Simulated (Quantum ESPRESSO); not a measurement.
# The valence band of RbClO3 as photoemission sees it, part 2 of 14

Wanted: projected DOS of RbClO3, weighted into photoemission and X-ray emission spectra, at several levels of theory.

Quantum ESPRESSO 7.5; DFT, PBEsol, plane waves, ultrasoft GBRV pseudopotentials, scalar-relativistic (the session's first sound run).

So far. Step 2 (The base run: self-consistent run): At this level the gap is 5.37 eV on the k-mesh of the self-consistent run, which can miss the band edges.

## (3) The base run: levels for the DOS

The levels for the density of states are solved on the fixed potential, without another SCF cycle.

nscf.in reads:

```
&control
  calculation = 'nscf'
  prefix = 'pes'
  outdir = './tmp'
  pseudo_dir = './pp'
  verbosity = 'high'
/
&system
  ibrav = 0
  nat = 5
  ntyp = 3
  ecutwfc = 40.0
  ecutrho = 200.0
  occupations = 'smearing'
  nbnd = 31
  smearing = 'fd'
  degauss = 0.00147
/
&electrons
  conv_thr = 3e-08
  mixing_beta = 0.5
  electron_maxstep = 120
  diago_full_acc = .true.
/
ATOMIC_SPECIES
Rb 85.4678 rb_pbesol_v1.uspp.F.UPF
Cl 35.4500 cl_pbesol_v1.4.uspp.F.UPF
O 15.9990 o_pbesol_v1.2.uspp.F.UPF
CELL_PARAMETERS angstrom
 3.046000000 1.758608920 2.724333333
 -3.046000000 1.758608920 2.724333333
 0.000000000 -3.517217840 2.724333333
ATOMIC_POSITIONS crystal
Rb 0.000000000 0.000000000 0.000000000
Cl 0.466800000 0.466800000 0.466800000
O 0.138900000 0.527700000 0.527700000
O 0.527700000 0.527700000 0.138900000
O 0.527700000 0.138900000 0.527700000
K_POINTS automatic
10 10 10 0 0 0
```

Launch:

```
OMP_NUM_THREADS=1 mpirun -n 4 pw.x -nk 4 -in nscf.in > nscf.out
```

Log:

```text
[banner, memory and clock lines left out]
Program PWSCF v.7.5 starts

          URL

     Atomic positions and unit cell read from directory:
     ./tmp/pes.save/

     Message from routine setup:
     using ibrav=0 with symmetry is DISCOURAGED, use correct ibrav instead

     G-vector sticks info

     bravais-lattice index     =            0
     lattice parameter (alat)  =       8.4072  a.u.
     unit-cell volume          =     590.8909 (a.u.)^3
     number of atoms/cell      =            5
     number of atomic types    =            3
     number of electrons       =        34.00
     number of Kohn-Sham states=           31
     kinetic-energy cutoff     =      40.0000  Ry
     charge density cutoff     =     200.0000  Ry
     Exchange-correlation= SLA  PW   PSX  PSC
                           (   1   4  10   8   0   0   0)

     celldm(1)=   8.407224  celldm(2)=   0.000000  celldm(3)=   0.000000
     celldm(4)=   0.000000  celldm(5)=   0.000000  celldm(6)=   0.000000

     crystal axes: (cart. coord. in units of alat)
               a(1) = (   0.684662   0.395290   0.612360 )
               a(2) = (  -0.684662   0.395290   0.612360 )
               a(3) = (   0.000000  -0.790579   0.612360 )

     reciprocal axes: (cart. coord. in units 2 pi/alat)
               b(1) = (  0.730288  0.421632  0.544343 )
               b(2) = ( -0.730288  0.421632  0.544343 )
               b(3) = (  0.000000 -0.843263  0.544343 )

     PseudoPot. # 1 for Rb read from file:
     ./pp/rb_pbesol_v1.uspp.F.UPF
     Pseudo is Ultrasoft + core correction, Zval =  9.0
     Generated by new atomic code, or converted to UPF format
     Using radial grid of  881 points,  6 beta functions with:
                l(1) =   0
                l(2) =   0
                l(3) =   1
                l(4) =   1
                l(5) =   2
                l(6) =   2
     Q(r) pseudized with  8 coefficients,  rinner =    1.900   1.900   1.900
                                                       1.900   1.900

     PseudoPot. # 2 for Cl read from file:
     ./pp/cl_pbesol_v1.4.uspp.F.UPF
     Pseudo is Ultrasoft + core correction, Zval =  7.0
     Generated by new atomic code, or converted to UPF format
     Using radial grid of  909 points,  6 beta functions with:
                l(1) =   0
                l(2) =   0
                l(3) =   1
                l(4) =   1
                l(5) =   2
                l(6) =   2
     Q(r) pseudized with  8 coefficients,  rinner =    1.300   1.300   1.300
                                                       1.300   1.300

     PseudoPot. # 3 for O  read from file:
     ./pp/o_pbesol_v1.2.uspp.F.UPF
     Pseudo is Ultrasoft + core correction, Zval =  6.0
     Generated by new atomic code, or converted to UPF format
     Using radial grid of  737 points,  5 beta functions with:
                l(1) =   0
                l(2) =   0
                l(3) =   1
                l(4) =   1
                l(5) =   2
     Q(r) pseudized with  8 coefficients,  rinner =    0.900   0.900   0.900
                                                       0.900   0.900

     atomic species   valence    mass     pseudopotential
     Rb                9.00    85.46780     Rb( 1.00)
     Cl                7.00    35.45000     Cl( 1.00)
     O                 6.00    15.99900     O ( 1.00)

      6 Sym. Ops. (no inversion) found

                                    s                        frac. trans.

      isym =  1     identity

 cryst.   s( 1) = (     1          0          0      )
                  (     0          1          0      )
                  (     0          0          1      )

 cart.    s( 1) = (  1.0000000 -0.0000000  0.0000000 )
                  ( -0.0000000  1.0000000 -0.0000000 )
                  ( -0.0000000 -0.0000000  1.0000000 )

      isym =  2     120 deg rotation - cryst. axis [0,0,1]

 cryst.   s( 2) = (     0          1          0      )
                  (     0          0          1      )
                  (     1          0          0      )

 cart.    s( 2) = ( -0.5000000 -0.8660254  0.0000000 )
                  (  0.8660254 -0.5000000 -0.0000000 )
                  (  0.0000000  0.0000000  1.0000000 )

      isym =  3     120 deg rotation - cryst. axis [0,0,-1]

 cryst.   s( 3) = (     0          0          1      )
                  (     1          0          0      )
                  (     0          1          0      )

 cart.    s( 3) = ( -0.5000000  0.8660254  0.0000000 )
                  ( -0.8660254 -0.5000000 -0.0000000 )
                  (  0.0000000  0.0000000  1.0000000 )

      isym =  4     inv. 180 deg rotation - cart. axis [1,0,0]

 cryst.   s( 4) = (     0          1          0      )
                  (     1          0          0      )
                  (     0          0          1      )

 cart.    s( 4) = ( -1.0000000 -0.0000000  0.0000000 )
                  (  0.0000000  1.0000000 -0.0000000 )
                  (  0.0000000 -0.0000000  1.0000000 )

      isym =  5     inv. 180 deg rotation - cryst. axis [0,1,0]

 cryst.   s( 5) = (     1          0          0      )
                  (     0          0          1      )
                  (     0          1          0      )

 cart.    s( 5) = (  0.5000000  0.8660254  0.0000000 )
                  (  0.8660254 -0.5000000 -0.0000000 )
                  ( -0.0000000  0.0000000  1.0000000 )

      isym =  6     inv. 180 deg rotation - cryst. axis [1,1,0]

 cryst.   s( 6) = (     0          0          1      )
                  (     0          1          0      )
                  (     1          0          0      )

 cart.    s( 6) = (  0.5000000 -0.8660254  0.0000000 )
                  ( -0.8660254 -0.5000000 -0.0000000 )
                  (  0.0000000  0.0000000  1.0000000 )

   Cartesian axes

     site n.     atom                  positions (alat units)
         1        Rb     tau(   1) = (   0.0000000   0.0000000   0.0000000  )
         2        Cl     tau(   2) = (  -0.0000000  -0.0000000   0.8575483  )
         3        O      tau(   3) = (  -0.2661965  -0.1536886   0.7313410  )
         4        O      tau(   4) = (  -0.0000000   0.3073773   0.7313410  )
         5        O      tau(   5) = (   0.2661965  -0.1536886   0.7313410  )

   Crystallographic axes

     site n.     atom                  positions (cryst. coord.)
         1        Rb     tau(   1) = (  0.0000000  0.0000000  0.0000000  )
         2        Cl     tau(   2) = (  0.4668000  0.4668000  0.4668000  )
         3        O      tau(   3) = (  0.1389000  0.5277000  0.5277000  )
         4        O      tau(   4) = (  0.5277000  0.5277000  0.1389000  )
[...]
k = 0.0000 0.1687 0.0544 (  2547 PWs)   bands (ev):

[...]
k =-0.0730-0.0422 0.2722 (  2528 PWs)   bands (ev):

[...]
k =-0.0730-0.1265 0.3266 (  2527 PWs)   bands (ev):

[...]
k =-0.0730-0.2108 0.3810 (  2531 PWs)   bands (ev):

[...]
k =-0.0730 0.5481-0.1089 (  2525 PWs)   bands (ev):

[...]
k =-0.0730 0.4638-0.0544 (  2522 PWs)   bands (ev):

[...]
k =-0.0730 0.3795-0.0000 (  2527 PWs)   bands (ev):

[...]
k =-0.0730 0.2951 0.0544 (  2530 PWs)   bands (ev):

[...]
k =-0.0730 0.2108 0.1089 (  2545 PWs)   bands (ev):

[...]
k =-0.1461-0.0843 0.3810 (  2520 PWs)   bands (ev):

[...]
k =-0.1461-0.1687 0.4355 (  2529 PWs)   bands (ev):

[...]
k =-0.1461 0.5903-0.0544 (  2523 PWs)   bands (ev):

[...]
k =-0.1461 0.5060-0.0000 (  2527 PWs)   bands (ev):

[...]
k =-0.1461 0.4216 0.0544 (  2528 PWs)   bands (ev):

[...]
k =-0.1461 0.3373 0.1089 (  2531 PWs)   bands (ev):

[...]
k =-0.1461 0.2530 0.1633 (  2529 PWs)   bands (ev):

[...]
k =-0.2191-0.1265 0.4899 (  2524 PWs)   bands (ev):

[...]
k =-0.2191 0.6324 0.0000 (  2524 PWs)   bands (ev):

[...]
k =-0.2191 0.5481 0.0544 (  2522 PWs)   bands (ev):

[...]
k =-0.2191 0.4638 0.1089 (  2520 PWs)   bands (ev):

[...]
k =-0.2191 0.3795 0.1633 (  2523 PWs)   bands (ev):

[...]
k =-0.2191 0.2951 0.2177 (  2523 PWs)   bands (ev):

[...]
k = 0.4382 0.2530-0.4899 (  2516 PWs)   bands (ev):

[...]
k = 0.4382 0.1687-0.4355 (  2511 PWs)   bands (ev):

[...]
k = 0.4382 0.0843-0.3810 (  2515 PWs)   bands (ev):

[...]
k = 0.4382-0.0000-0.3266 (  2516 PWs)   bands (ev):

[...]
k = 0.4382-0.0843-0.2722 (  2518 PWs)   bands (ev):

[...]
k = 0.3651 0.2108-0.3810 (  2521 PWs)   bands (ev):

[...]
k = 0.3651 0.1265-0.3266 (  2519 PWs)   bands (ev):

[...]
k = 0.3651 0.0422-0.2722 (  2525 PWs)   bands (ev):

[...]
k = 0.2921 0.1687-0.2722 (  2538 PWs)   bands (ev):

[...]
k = 0.2921 0.0843-0.2177 (  2531 PWs)   bands (ev):

[...]
k = 0.2191 0.1265-0.1633 (  2536 PWs)   bands (ev):

[...]
k = 0.0000-0.0000 0.3266 (  2524 PWs)   bands (ev):

[...]
k = 0.0000-0.0843 0.3810 (  2521 PWs)   bands (ev):

[...]
k = 0.0000-0.1687 0.4355 (  2533 PWs)   bands (ev):

[...]
k =-0.0000 0.5903-0.0544 (  2536 PWs)   bands (ev):

[...]
k =-0.0000 0.5060-0.0000 (  2521 PWs)   bands (ev):

[...]
k =-0.0000 0.4216 0.0544 (  2520 PWs)   bands (ev):

[...]
k = 0.0000 0.3373 0.1089 (  2528 PWs)   bands (ev):

[...]
k =-0.0730-0.0422 0.4355 (  2526 PWs)   bands (ev):

[...]
k =-0.0730-0.1265 0.4899 (  2519 PWs)   bands (ev):

[...]
k =-0.0730 0.6324 0.0000 (  2524 PWs)   bands (ev):

[...]
k =-0.0730 0.5481 0.0544 (  2526 PWs)   bands (ev):

[...]
k =-0.1461-0.0843 0.5443 (  2520 PWs)   bands (ev):

[...]
k =-0.1461 0.4216 0.2177 (  2519 PWs)   bands (ev):

[...]
k = 0.5112 0.2951-0.4355 (  2515 PWs)   bands (ev):

[...]
k = 0.5112 0.2108-0.3810 (  2509 PWs)   bands (ev):

[...]
k = 0.5112 0.1265-0.3266 (  2520 PWs)   bands (ev):

[...]
k = 0.5112 0.0422-0.2722 (  2518 PWs)   bands (ev):

[...]
k = 0.4382 0.2530-0.3266 (  2524 PWs)   bands (ev):

[...]
k = 0.4382 0.1687-0.2722 (  2517 PWs)   bands (ev):

[...]
k = 0.3651 0.2108-0.2177 (  2527 PWs)   bands (ev):

[...]
k = 0.0000 0.0000 0.4899 (  2521 PWs)   bands (ev):

[...]
k = 0.0000-0.0843 0.5443 (  2520 PWs)   bands (ev):

[...]
k =-0.0000 0.6746 0.0544 (  2527 PWs)   bands (ev):

[...]
k =-0.0000 0.5903 0.1089 (  2525 PWs)   bands (ev):

[...]
k =-0.0000 0.5060 0.1633 (  2525 PWs)   bands (ev):

[...]
k =-0.0730-0.0422 0.5988 (  2506 PWs)   bands (ev):

[...]
k =-0.0730 0.7168 0.1089 (  2524 PWs)   bands (ev):

[...]
k =-0.0730 0.6324 0.1633 (  2516 PWs)   bands (ev):

[...]
k =-0.0730 0.5481 0.2177 (  2526 PWs)   bands (ev):

[...]
k = 0.5842 0.3373-0.3810 (  2513 PWs)   bands (ev):

[...]
k = 0.5842 0.2530-0.3266 (  2518 PWs)   bands (ev):

[...]
k = 0.5842 0.1687-0.2722 (  2522 PWs)   bands (ev):

[...]
occupation numbers
[...]
k = 0.5112 0.2951-0.2722 (  2522 PWs)   bands (ev):

[...]
occupation numbers
[...]
k = 0.0000-0.0000 0.6532 (  2524 PWs)   bands (ev):

[...]
occupation numbers
[...]
k =-0.0000 0.7589 0.1633 (  2504 PWs)   bands (ev):

[...]
occupation numbers
[...]
k = 0.0000 0.6746 0.2177 (  2517 PWs)   bands (ev):

[...]
13.8885  14.0057  14.6945  15.8324  16.0595  16.3040  18.4384

     occupation numbers
[...]
0.0000   0.0000   0.0000   0.0000   0.0000   0.0000   0.0000

          k = 0.6573 0.3795-0.3266 (  2498 PWs)   bands (ev):

[...]
14.1174  14.7222  14.7772  15.0677  15.4379  16.1368  18.4783

     occupation numbers
[...]
0.0000   0.0000   0.0000   0.0000   0.0000   0.0000   0.0000

          k = 0.6573 0.2951-0.2722 (  2514 PWs)   bands (ev):

[...]
14.0196  14.2983  14.8567  15.1893  15.8898  16.2875  18.4835

     occupation numbers
[...]
1.0000   1.0000   1.0000   1.0000   1.0000   1.0000   1.0000   1.0000
     1.0000   0.0000   0.0000   0.0000   0.0000   0.0000   0.0000   0.0000
     0.0000   0.0000   0.0000   0.0000   0.0000   0.0000   0.0000

          k =-0.0000 0.0000-0.8165 (  2494 PWs)   bands (ev):

   -21.4126 -21.0852 -16.1811 -16.1811  -7.8285  -5.5062  -5.4318  -5.4318
    -3.3792  -3.1062  -3.1062   0.1087   0.1087   1.8004   1.8004   2.8023
     3.1307   8.5006   8.5006   9.5593  12.7025  12.7533  12.9960  12.9960
    14.6451  14.7759  14.7759  15.0653  15.0653  15.6291  18.5084

     occupation numbers
     1.0000   1.0000   1.0000   1.0000   1.0000   1.0000   1.0000   1.0000
     1.0000   1.0000   1.0000   1.0000   1.0000   1.0000   1.0000   1.0000
     1.0000   0.0000   0.0000   0.0000   0.0000   0.0000   0.0000   0.0000
     0.0000   0.0000   0.0000   0.0000   0.0000   0.0000   0.0000

     the Fermi energy is     3.9872 ev
     (compare with:     3.8984 eV, computed in scf)

     XML data file, pseudopotentials, collected wavefunctions

                                        0.00s GPU  (    1535 calls)
```

It took 21 s on 4 MPI ranks of AMD EPYC 9R14 (Zen 4), shared host; 85 s of CPU time.

This step gave:

* Fermi energy: 3.987 eV

(Continued in part 3 of 14.)

[Logs are printed without paths, hosts, clocks, repeated set-up lines and the standing remarks that a program may print on its own settings, such as how far it seeks lower states.]

[Hosts, paths, dates, database ids (printed as entryN), source tags and the programs' standing remarks are cut or masked in the printed files.]

[Maps of the electrostatic potential energy from the unnamed code leave out the sawtooth potential of an applied field or a dipole correction, so their vacuum need not be flat; work functions include it.]

[Peak lists hold at most the 14 tallest peaks of each spectrum; further lines can be left out.]
